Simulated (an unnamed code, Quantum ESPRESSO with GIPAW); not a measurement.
# Working through the 19F shielding tensor of ZnF2

A GIPAW calculation (PBE, plane-wave PAW, Quantum ESPRESSO with GIPAW in a patched development version; no macroscopic shape term) gives this shielding tensor, in ppm and Cartesian axes, for one F site of ZnF2 (atom 3; bound to Zn3; site symmetry m2m):

```
    344.38      -27.74        0.00
    -27.74      344.38        0.00
      0.00        0.00      348.72
```

The cell is the P4_2/mnm form of a database entry, static and at 0 K.

Reference lines, from the same functional and files: 19F: δ = (115.2 − σ) / 1.188, zero at CFCl3, fitted to 6 measured values, from BaF2, CdF2, KF, LiF, MgF2 and NaF, with a scatter of 6.4 ppm r.m.s. (this compound left out) (CaF2 fall off this line, as semilocal functionals put their cations' empty d or f shells too low, and are left out), on σ without the shape term. Kinds of site that fitted badly were split off after the misses were seen, so the scatter is that of the points kept.

**Task.** Find the isotropic shielding, the principal values, span and skew, and the reduced anisotropy and asymmetry, and turn them into shifts.

1. The isotropic value is a third of the trace: (344.38 + 344.38 + 348.72) / 3 = 345.8 ppm.

2. Line positions depend to first order on the symmetric part alone, (σ + σᵀ)/2, which here differs from the tensor by rounding at most. Less the isotropic value it is

```
     -1.45      -27.74        0.00
    -27.74       -1.45        0.00
      0.00        0.00        2.89
```

3. For this traceless matrix D, let p = tr(D²)/6 = 258.6 and q = det(D)/2 = -1110. With φ = arccos(q / p^(3/2)) / 3 = 35.16°, the eigenvalues are 2√p cos(φ + 120°·m): 26.3, 2.9 and -29.2. So σ11 = 316.6, σ22 = 348.7 and σ33 = 372.1 ppm.

4. Span Ω = σ33 − σ11 = 55.5 ppm. Skew κ = 3(σ_iso − σ22)/Ω = -0.16.

5. In the Haeberlen order, zz is the value farthest from σ_iso (316.6), yy the nearest (348.7). The reduced anisotropy is σ_zz − σ_iso = -29.2 ppm and η = (σ_yy − σ_xx)/(σ_zz − σ_iso) = 0.80.

6. On the shift scale δ = (115.2 − σ) / 1.188: δ_iso = -194.1 ppm, δ11 = -169.5, δ22 = -196.5, δ33 = -216.2 ppm. From the shielding alone, a static powder pattern of a rigid site has its edges at δ11 and δ33 and its peak at δ22; dipolar couplings among these abundant spins would blur it. The line's scatter, 6.4 ppm, is the least error to expect on δ_iso. The slope was fitted to isotropic values, so its use on principal values is an assumption.

Wall times in the study that this comes from, which may hold more runs than are used here (PBE, ZnF2, 6 atoms, k-mesh 4×4×6, cutoff 55 Ry), all on 4 MPI ranks of Intel Xeon Platinum 8488C (Sapphire Rapids), shared host:

| program | run | wall time |
| --- | --- | --- |
| Quantum ESPRESSO's pw.x | SCF | 12 s |
| Quantum ESPRESSO's gipaw.x | NMR shieldings | 90 s |

Each time is that of one step. Some steps read the files of earlier runs, which need not all be listed here.

[Banner, clock, file and message-heading lines were taken out of the pw.x and gipaw.x logs.]

[Logs are printed without paths, hosts, clocks, repeated set-up lines and the standing remarks that a program may print on its own settings, such as how far it seeks lower states.]

[Hosts, paths, dates, database ids (printed as entryN), source tags and the programs' standing remarks are cut or masked in the printed files.]

[This study's Quantum ESPRESSO runs used a patched development version (8.0dev).]
